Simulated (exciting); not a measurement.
Two BSE runs for the Na K edge of Na2S, space group Fm-3m. Run A: exciting, all-electron LAPW+lo, PBEsol, exchange and screened direct term (singlet BSE), 4×4×4 shifted k points, 26 conduction bands, |G+q| up to 3 bohr⁻¹, full RPA screening with nempty = 51, Lorentzian half width 0.45 eV. Run B differs in one setting: k mesh, kernel cutoff, basis, band set, screening or width.

Energy from the Kohn–Sham onset, core level to the lowest empty state found on the meshes used; one zero for both, scaled to A's maximum:

```
E (eV)     A     B
  -5.0  0.02  0.05
  -4.5  0.02  0.05
  -4.0  0.02  0.06
  -3.5  0.03  0.07
  -3.0  0.03  0.09
  -2.5  0.04  0.10
  -2.0  0.05  0.13
  -1.5  0.07  0.17
  -1.0  0.11  0.23
  -0.5  0.21  0.31
   0.0  0.50  0.41
   0.5  0.88  0.49
   1.0  0.59  0.52
   1.5  0.52  0.54
   2.0  0.59  0.58
   2.5  0.88  0.62
   3.0  0.96  0.63
   3.5  0.77  0.60
   4.0  0.57  0.55
   4.5  0.47  0.50
   5.0  0.44  0.47
   5.5  0.47  0.44
   6.0  0.44  0.42
   6.5  0.37  0.40
   7.0  0.34  0.38
   7.5  0.35  0.37
   8.0  0.36  0.37
   8.5  0.38  0.37
   9.0  0.38  0.38
   9.5  0.37  0.38
  10.0  0.39  0.39
  10.5  0.41  0.40
  11.0  0.45  0.41
  11.5  0.49  0.42
  12.0  0.49  0.42
  12.5  0.45  0.41
  13.0  0.44  0.40
  13.5  0.39  0.38
  14.0  0.37  0.37
  14.5  0.37  0.36
  15.0  0.35  0.35
  15.5  0.36  0.34
  16.0  0.35  0.33
  16.5  0.34  0.32
  17.0  0.33  0.31
  17.5  0.32  0.30
  18.0  0.31  0.29
  18.5  0.31  0.28
  19.0  0.28  0.27
  19.5  0.27  0.26
  20.0  0.25  0.24
```

The database entry behind the starting cell differs from later determinations by our own check (about 0.15 % long), so it need not match the best structure at ambient conditions.

**Question.** Which is the likeliest?

The half width (eV) from 0.45 to 1.35. The spectrum differs from run A by 22 % r.m.s. The highest maximum lies at 2.9 eV (0.64), against 2.8 eV (1.00). Only the width of each line changes; the area stays. A table step wider than the lines misses their tops. Other settings could leave a like mark; this is the change that was made.

Wall times in the study that this comes from, which may hold more runs than are used here (exciting, PBEsol, LAPW, Na2S, 3 atoms, k-mesh 4×4×4), on shared hosts:

| run | empty bands | hardware | runs | wall time |
| --- | --- | --- | --- | --- |
| SCF | – | 2 MPI ranks of Intel Xeon at 2.70GHz | 2 | 30 to 38 s each |
| core-level BSE | 26 | 2 MPI ranks of Intel Xeon at 2.70GHz | 1 | 31 min |
| core-level BSE, from stored matrix elements | 26 | 2 threads of Intel Xeon at 2.70GHz | 1 | 82 s |

Each time is that of one step. Some steps read the files of earlier runs, which need not all be listed here.

[Banner, clock and machine lines of the logs are left out without a mark of their own.]

[Logs are printed without paths, hosts, clocks, repeated set-up lines and the standing remarks that a program may print on its own settings, such as how far it seeks lower states.]

[Hosts, paths, dates, database ids (printed as entryN), source tags and the programs' standing remarks are cut or masked in the printed files.]
